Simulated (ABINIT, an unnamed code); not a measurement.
# Ba (Pm-3m): from the cell to the phonon bands, part 3 of 4

How does Ba (Pm-3m) vibrate, and is this structure a minimum?

ABINIT 10.8.3; DFT LDA, scalar-relativistic, plane waves, PseudoDojo stringent norm-conserving pseudopotentials.

So far. Step 3 (Relaxing the cell and atoms): The volume changes by -10.5 % in this run and stands -10.5 % from the first cell. The relaxed cell has a = 3.723 Å (conventional setting).

This is not the structure that Ba takes at ambient pressure and room temperature (bcc); it is a model or a phase of other conditions.

**7. Dispersion**

anaddb transforms the dynamical matrices to force constants and back along the path; points of the mesh come back as solved, but for the sum rule and, in polar crystals, the LO-TO term at Γ; the rest is interpolation.

anaddb.abi

```
ddb_filepath "all_DDB"
output_file "anaddb.abo"
outdata_prefix "anaddb"
ifcflag 1
ngqpt 2 2 2
nqshft 1
q1shft 0.0 0.0 0.0
asr 1
chneut 0
dipdip 0
dipquad 0
quadquad 0
enunit 0
eivec 0
nph1l 62
qph1l 
    0.0 0.0 0.0 1.0
    0.0 0.05 0.0 1.0
    0.0 0.1 0.0 1.0
    0.0 0.15 0.0 1.0
    0.0 0.2 0.0 1.0
    0.0 0.25 0.0 1.0
    0.0 0.3 0.0 1.0
    0.0 0.35 0.0 1.0
    0.0 0.4 0.0 1.0
    0.0 0.45 0.0 1.0
    0.0 0.5 0.0 1.0
    0.05 0.5 0.0 1.0
    0.1 0.5 0.0 1.0
    0.15 0.5 0.0 1.0
    0.2 0.5 0.0 1.0
    0.25 0.5 0.0 1.0
    0.3 0.5 0.0 1.0
    0.35 0.5 0.0 1.0
    0.4 0.5 0.0 1.0
    0.45 0.5 0.0 1.0
    0.5 0.5 0.0 1.0
    0.45 0.45 0.0 1.0
    0.4 0.4 0.0 1.0
    0.35 0.35 0.0 1.0
    0.3 0.3 0.0 1.0
    0.25 0.25 0.0 1.0
    0.2 0.2 0.0 1.0
    0.15 0.15 0.0 1.0
    0.1 0.1 0.0 1.0
    0.05 0.05 0.0 1.0
    0.0 0.0 0.0 1.0
    0.05 0.05 0.05 1.0
    0.1 0.1 0.1 1.0
    0.15 0.15 0.15 1.0
    0.2 0.2 0.2 1.0
    0.25 0.25 0.25 1.0
    0.3 0.3 0.3 1.0
    0.35 0.35 0.35 1.0
    0.4 0.4 0.4 1.0
    0.45 0.45 0.45 1.0
    0.5 0.5 0.5 1.0
    0.45 0.5 0.45 1.0
    0.4 0.5 0.4 1.0
    0.35 0.5 0.35 1.0
    0.3 0.5 0.3 1.0
    0.25 0.5 0.25 1.0
    0.2 0.5 0.2 1.0
    0.15 0.5 0.15 1.0
    0.1 0.5 0.1 1.0
    0.05 0.5 0.05 1.0
    0.0 0.5 0.0 1.0
    0.5 0.5 0.5 1.0
    0.5 0.5 0.45 1.0
    0.5 0.5 0.4 1.0
    0.5 0.5 0.35 1.0
    0.5 0.5 0.3 1.0
    0.5 0.5 0.25 1.0
    0.5 0.5 0.2 1.0
    0.5 0.5 0.15 1.0
    0.5 0.5 0.1 1.0
    0.5 0.5 0.05 1.0
    0.5 0.5 0.0 1.0
```

mrgddb.in

```
all_DDB
merged
4
dfpt_gammao_DDB
dfpt_qo_DS1_DDB
dfpt_qo_DS2_DDB
dfpt_qo_DS3_DDB
```

Started as:

```bash
$ mrgddb < mrgddb.in > mrgddb.log
$ OMP_NUM_THREADS=1 anaddb anaddb.abi > anaddb.log
```

anaddb.abo, the main output file:

```text
[banners, grids, parts of the stress and lines that vanish by symmetry left out]
-outvars_anaddb: echo values of input variables ----------------------

 Flags :
[...]
Phonon wavevector (reduced coordinates) :  0.00000  0.00000  0.00000
 Phonon energies in Hartree :
[...]
Phonon frequencies in cm-1    :
-  0.000000E+00  0.000000E+00  0.000000E+00
[...]
Phonon wavevector (reduced coordinates) :  0.00000  0.05000  0.00000
 Phonon energies in Hartree :
[...]
Phonon frequencies in cm-1    :
- -4.834540E+00 -4.834540E+00  1.173738E+01
[...]
Phonon wavevector (reduced coordinates) :  0.00000  0.10000  0.00000
 Phonon energies in Hartree :
[...]
Phonon frequencies in cm-1    :
- -9.550038E+00 -9.550038E+00  2.318574E+01
[...]
Phonon wavevector (reduced coordinates) :  0.00000  0.15000  0.00000
 Phonon energies in Hartree :
[...]
Phonon frequencies in cm-1    :
- -1.403038E+01 -1.403038E+01  3.406319E+01
[...]
Phonon wavevector (reduced coordinates) :  0.00000  0.20000  0.00000
 Phonon energies in Hartree :
[...]
Phonon frequencies in cm-1    :
- -1.816525E+01 -1.816525E+01  4.410190E+01
[...]
Phonon wavevector (reduced coordinates) :  0.00000  0.25000  0.00000
 Phonon energies in Hartree :
[...]
Phonon frequencies in cm-1    :
- -2.185283E+01 -2.185283E+01  5.305467E+01
  Phonon wavevector (reduced coordinates) :  0.00000  0.30000  0.00000
 Phonon energies in Hartree :
[...]
Phonon frequencies in cm-1    :
- -2.500232E+01 -2.500232E+01  6.070106E+01
  Phonon wavevector (reduced coordinates) :  0.00000  0.35000  0.00000
 Phonon energies in Hartree :
[...]
Phonon frequencies in cm-1    :
- -2.753618E+01 -2.753618E+01  6.685278E+01
  Phonon wavevector (reduced coordinates) :  0.00000  0.40000  0.00000
 Phonon energies in Hartree :
[...]
Phonon frequencies in cm-1    :
- -2.939199E+01 -2.939199E+01  7.135837E+01
  Phonon wavevector (reduced coordinates) :  0.00000  0.45000  0.00000
 Phonon energies in Hartree :
[...]
Phonon frequencies in cm-1    :
- -3.052409E+01 -3.052409E+01  7.410688E+01
  Phonon wavevector (reduced coordinates) :  0.00000  0.50000  0.00000
 Phonon energies in Hartree :
[...]
Phonon frequencies in cm-1    :
- -3.090457E+01 -3.090457E+01  7.503063E+01
  Phonon wavevector (reduced coordinates) :  0.05000  0.50000  0.00000
 Phonon energies in Hartree :
[...]
Phonon frequencies in cm-1    :
- -3.153915E+01 -2.857164E+01  7.488131E+01
  Phonon wavevector (reduced coordinates) :  0.10000  0.50000  0.00000
 Phonon energies in Hartree :
[...]
Phonon frequencies in cm-1    :
- -3.331237E+01 -2.033861E+01  7.444627E+01
  Phonon wavevector (reduced coordinates) :  0.15000  0.50000  0.00000
 Phonon energies in Hartree :
[...]
Phonon frequencies in cm-1    :
- -3.590022E+01  1.461262E+01  7.376357E+01
[...]
Phonon wavevector (reduced coordinates) :  0.50000  0.50000  0.35000
 Phonon energies in Hartree :
[...]
Phonon frequencies in cm-1    :
-  1.273786E+01  4.079960E+01  4.079960E+01
  Phonon wavevector (reduced coordinates) :  0.50000  0.50000  0.30000
 Phonon energies in Hartree :
[...]
Phonon frequencies in cm-1    :
- -1.783836E+01  4.690569E+01  4.690569E+01
  Phonon wavevector (reduced coordinates) :  0.50000  0.50000  0.25000
 Phonon energies in Hartree :
[...]
Phonon frequencies in cm-1    :
- -2.916849E+01  5.285632E+01  5.285632E+01
  Phonon wavevector (reduced coordinates) :  0.50000  0.50000  0.20000
 Phonon energies in Hartree :
[...]
Phonon frequencies in cm-1    :
- -3.719402E+01  5.820169E+01  5.820169E+01
  Phonon wavevector (reduced coordinates) :  0.50000  0.50000  0.15000
 Phonon energies in Hartree :
[...]
Phonon frequencies in cm-1    :
- -4.317239E+01  6.263364E+01  6.263364E+01
  Phonon wavevector (reduced coordinates) :  0.50000  0.50000  0.10000
 Phonon energies in Hartree :
[...]
Phonon frequencies in cm-1    :
- -4.738301E+01  6.593920E+01  6.593920E+01
  Phonon wavevector (reduced coordinates) :  0.50000  0.50000  0.05000
 Phonon energies in Hartree :
[...]
Phonon frequencies in cm-1    :
- -4.989947E+01  6.797681E+01  6.797681E+01
  Phonon wavevector (reduced coordinates) :  0.50000  0.50000  0.00000
 Phonon energies in Hartree :
[...]
Phonon frequencies in cm-1    :
- -5.073767E+01  6.866492E+01  6.866492E+01
-
```

Numbers from this step:

| Property | Result |
| --- | --- |
| lowest frequency on the path | -50.74 cm⁻¹ |

Anaddb. The phonon branches at the labelled points (cm⁻¹):

```
    point  branch 1  branch 2  branch 3
        Γ         0         0         0
  halfway       -22       -22        53
        X       -31       -31        75
  halfway       -42        43        72
        M       -51        69        69
  halfway       -34        48        48
        Γ         0         0         0
  halfway        38        38        38
        R        30        30        30
  halfway        23        23        63
        X       -31       -31        75
jump to R        30        30        30
  halfway       -29        53        53
        M       -51        69        69
```

The phonon branches as a text plot (rows in cm⁻¹):

```
     72 |      *******                                ****
     67 |     *       ****                           *         **
     62 |    *       *    *                         *         *
     57 |                  **                      *
     51 |   *       *                                        *
     46 |                    *                    *         *
     41 |                     *          **      *         *
     36 |  *                           **  **
     30 |          *           *             ******       *
     25 | *                          **            **
     20 |                       *   *
     15 |         *                                  *     *
     10 |*                       * *
      4 |
     -1 |                         *
     -6 |*                       *
    -11 | **                    *
    -17 |                                             *     *
    -22 |   *                  *                       *
    -27 |    **  *            *                         *    *
    -32 |      ***           *                           *
    -38 |         **       **
    -43 |           *     *                                   *
    -48 |            *****                                     **
         Γ      X      M          Γ            R        X|R     M
```

The path dips to 51i cm⁻¹.

**8. Density of states**

Sums over the zone need many more wavevectors than were solved, so the interpolation is sampled on a dense mesh.

anaddb.abi

```
ddb_filepath "all_DDB"
output_file "anaddb.abo"
outdata_prefix "anaddb"
ifcflag 1
ngqpt 2 2 2
nqshft 1
q1shft 0.0 0.0 0.0
asr 1
chneut 0
dipdip 0
dipquad 0
quadquad 0
prtdos 2
ng2qpt 12 12 12
dosdeltae 4.5563e-06
ntemper 11
temperinc 100.0
tempermin 0.0
```

Started as:

```bash
$ OMP_NUM_THREADS=1 anaddb anaddb.abi > anaddb.log
```

anaddb.abo, the main output file:

```text
-outvars_anaddb: echo values of input variables ----------------------

 Flags :
     ifcflag         1
 Miscellaneous information :
         asr         1
      chneut         0
 Interatomic Force Constants Inputs :
      dipdip         0
     dipquad         0
    quadquad         0
      ifcana         0
      ifcout         0
 Description of grid 1 :
        brav         1
       ngqpt         2         2         2
      nqshft         1
      q1shft
                     0.00000000E+00  0.00000000E+00  0.00000000E+00
 Phonon DOS information :
   dosdeltae  4.55630000E-06
    dossmear  4.55633525E-06
 Description of grid 2 (Fourier interp. or BZ sampling):
      ng2qpt        12        12        12
      ngrids         4
      q2shft         0.00000000E+00  0.00000000E+00  0.00000000E+00

================================================================================

 read the DDB information and perform some checks

  ==== Info on the Cryst% object ====
 Real(R)+Recip(G) space primitive vectors, cartesian coordinates (Bohr,Bohr^-1):
 R(1)=  7.0362682  0.0000000  0.0000000  G(1)=  0.1421208  0.0000000  0.0000000
 R(2)=  0.0000000  7.0362682  0.0000000  G(2)=  0.0000000  0.1421208  0.0000000
 R(3)=  0.0000000  0.0000000  7.0362682  G(3)=  0.0000000  0.0000000  0.1421208
 Unit cell volume ucvol=  3.4835910E+02 bohr^3
 Angles (23,13,12)=  9.00000000E+01  9.00000000E+01  9.00000000E+01 degrees
 Time-reversal symmetry is present
 Reduced atomic positions [iatom, xred, symbol]:
    1)    0.5000000  0.5000000  0.5000000  Ba

 DDB file with 4 blocks has been read.

================================================================================

 Calculation of the interatomic forces

       Homogeneous q point set in the B.Z.
 Grid q points  :        8
  1)   0.00000000E+00  0.00000000E+00  0.00000000E+00
  2)   5.00000000E-01  0.00000000E+00  0.00000000E+00
  3)   0.00000000E+00  5.00000000E-01  0.00000000E+00
  4)   5.00000000E-01  5.00000000E-01  0.00000000E+00
  5)   0.00000000E+00  0.00000000E+00  5.00000000E-01
  6)   5.00000000E-01  0.00000000E+00  5.00000000E-01
  7)   0.00000000E+00  5.00000000E-01  5.00000000E-01
  8)   5.00000000E-01  5.00000000E-01  5.00000000E-01

 The interatomic forces have been obtained

================================================================================

 Calculation of phonon density of states

 Average speed of sound partial sums:     0.3301456200E-03 (at units)
-                                   =           0.7223 [km/s]

 Debye frequency from partial sums:     0.1828858674E-03 (Ha)
-                                 =     0.1203331201E+01 (THz)
-Debye temperature from partial sums:     0.5775078930E+02 (K)

 Average speed of sound:     0.2651870326E-04 (at units)
-                      =           0.0580 [km/s]

 Debye frequency from DOS:     0.1469017231E-04 (Ha)
-                        =     0.9665669056E-01 (THz)
-Debye temperature from DOS:     0.4638789527E+01 (K)

-
```

Numbers from this step:

| Item | Value |
| --- | --- |
| share of modes beyond 3i cm⁻¹ on the dense interpolated mesh | 0.2928 |

Tetrahedra. Phonon density of states against wavenumber; read off at these points:

```
wavenumber (cm⁻¹)  phonon density of states (1/cm⁻¹/cell)
            -55.0                                       0
            -50.0                                 0.00181
            -45.0                                  0.0136
            -40.0                                  0.0191
            -35.0                                  0.0228
            -30.0                                  0.0308
            -25.0                                  0.0262
            -20.0                                  0.0198
            -15.0                                  0.0158
            -10.0                                  0.0141
             -5.0                                  0.0129
              0.0                                  0.0123
              5.0                                  0.0120
             10.0                                  0.0129
             15.0                                  0.0138
             20.0                                  0.0152
             25.0                                  0.0182
             30.0                                  0.0238
             35.0                                  0.0309
             40.0                                  0.0334
             45.0                                  0.0367
             50.0                                  0.0390
             55.0                                  0.0407
             60.0                                  0.0456
             65.0                                  0.0497
             67.3                                  0.0517
             70.0                                  0.0333
             75.0                                 0.00165
             80.0                                       0
```

[end of part 3 of 4]

[Host names and launcher messages were left out of these logs when they were recorded.]

[Logs are printed without paths, hosts, clocks, repeated set-up lines and the standing remarks that a program may print on its own settings, such as how far it seeks lower states.]

[Hosts, paths, dates, database ids (printed as entryN), source tags and the programs' standing remarks are cut or masked in the printed files.]
